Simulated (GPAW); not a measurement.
Pb2SO (P1):

```cif
data_structure
_symmetry_space_group_name_H-M 'P1'
_symmetry_Int_Tables_number 1
_cell_length_a 3.7897
_cell_length_b 4.2041
_cell_length_c 20.5377
_cell_angle_alpha 94.122
_cell_angle_beta 93.240
_cell_angle_gamma 90.001
_cell_volume 325.84
loop_
_atom_site_label
_atom_site_type_symbol
_atom_site_symmetry_multiplicity
_atom_site_Wyckoff_symbol
_atom_site_fract_x
_atom_site_fract_y
_atom_site_fract_z
_atom_site_occupancy
Pb1 Pb 1 a 0.28222 0.41258 0.07202 1
Pb2 Pb 1 a 0.74010 0.70027 0.93460 1
S1 S 1 a 0.24506 0.17441 0.95075 1
O1 O 1 a 0.77322 0.67213 0.04264 1
```

Q: How large are the leading components of χ(2) far below the gap, by density functional theory with LDA, without spin-orbit coupling?

A: By program:

```
component  GPAW, LDA, without local fields, mesh 6×6×2 (pm/V)
      xxx                                                36.5
      xxy                                                65.2
      xxz                                                51.3
      xyy                                                52.7
```

Sizes are given without sign. The space group P1 has no centre of inversion. A semilocal gap that is too small makes χ(2) too large.

Cells made by substitution are models, which may or may not match a known phase.

Wall times in the study that this comes from, which may hold more runs than are used here (GPAW, LDA, Pb2SO, 4 atoms, cutoff 500 eV), all on 1 thread of Arm Neoverse V1, shared host:

| run | k-mesh | wall time |
| --- | --- | --- |
| SCF | 6×5×2 | 2 min |
| states at fixed density | 8×6×2 | 8.1 min |
| states and momentum matrix elements | 6×6×2 | 6.3 min |
| second-harmonic response | 6×6×2 | 46 s |

Each time is that of one step. Some steps read the files of earlier runs, which need not all be listed here.

[Logs are printed without paths, hosts, clocks, repeated set-up lines and the standing remarks that a program may print on its own settings, such as how far it seeks lower states.]
